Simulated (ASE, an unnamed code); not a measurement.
## Void in P4S5 (90 atoms): a reference run and its variants

The cell holds 90 atoms: 40 P and 50 S. Its edges and angles: a = 19.167 Å, b = 10.966 Å, c = 13.226 Å, α = 90.0°, β = 115.6°, γ = 90.0°. It derives from P4S5 (P2_1/m, COD entry), repeated 3×1×2. P2_1/m (COD entry) P4S5 (cell 6.389, 10.97, 6.613, 90, 115.7, 90), 3 x 1 x 2 conventional cells, the 8 P, 10 S nearest the centre removed; not relaxed, displaced by a Gaussian of 0.02 Å. Nearest the centre at fractional (0.533, 0.525, 0.521): P50 at 4.50 Å, P51 at 4.55 Å, S53 at 4.84 Å, S43 at 4.85 Å, S54 at 4.91 Å, P81 at 4.97 Å, S10 at 5.01 Å, S57 at 5.09 Å.

Geometry: as built.

Reference run: Kohn-Sham DFT, PBE, PAW (set soft_2), plane waves (unnamed code), cutoff 420 eV, Γ point, gaussian smearing of 0.025 eV.

| Quantity | Value |
| --- | --- |
| r.m.s. force component | 0.5496 eV/Å |
| pressure | 0.9393 GPa |
| spacing of highest filled and lowest empty level | 0.0172 eV |
| SCF cycles | 21 |
| time | 40 s on 4 threads of Arm Neoverse V2, shared host |

Q: Estimate how much each variant changes the results, and its time and memory.
- support functions high
- k-mesh 2×2×2
- functional revPBE
- dispersion D4

Each row is set against the plane-wave reference (Kohn-Sham DFT, PBE, PAW (set soft_2), plane waves; r.m.s. force component 0.550 eV/Å). Energies are set beside the reference only for runs with its functional, potentials and electron count. Times are for 4 threads of Arm Neoverse V2, shared host. The reference's time includes ELF and grids, which some other runs skip.

```csv
run,"Δ force, r.m.s. (meV/Å)",share of r.m.s. force (%),Δ energy (meV/atom),Δ pressure (GPa),cycles,time,host memory (GiB)
reference,-,-,-,-,21,40 s,2.7
support functions high,0.149,0.027,-0.335,-0.0016,34,9.2 min,6.5
k-mesh 2×2×2,27.6,5.02,-5.03,-0.0859,23,7.2 min,6.9
functional revPBE,24.0,4.36,-,1.07,21,38 s,2.7
dispersion D4,25.6,4.66,-,-1.51,21,38 s,2.7
```

Among the changes of functional, dispersion, potentials or spin set against this reference, dispersion D4 moves the forces most, by 26 meV/Å r.m.s. (4.7 %). Among numerical settings the force difference runs from 0.15 meV/Å (support functions high) to 28 meV/Å (k-mesh 2×2×2). The tighter setting k-mesh 2×2×2 moves forces by 5.0 %, so the reference isn't converged in that respect. At 90 atoms the run with support functions high takes roughly 14 times the time of plane waves (whose run also made extra analyses, so the like-for-like ratio is larger), in 34 SCF cycles against 21. Differences between support functions and plane waves include what basis error the plane-wave run still has. The main run has no spin polarisation, so any moments at edges, vacancies or dangling bonds can't form in it.

[Logs are printed without paths, hosts, clocks, repeated set-up lines and the standing remarks that a program may print on its own settings, such as how far it seeks lower states.]

[Hosts, paths, dates, database ids (printed as entryN), source tags and the programs' standing remarks are cut or masked in the printed files.]
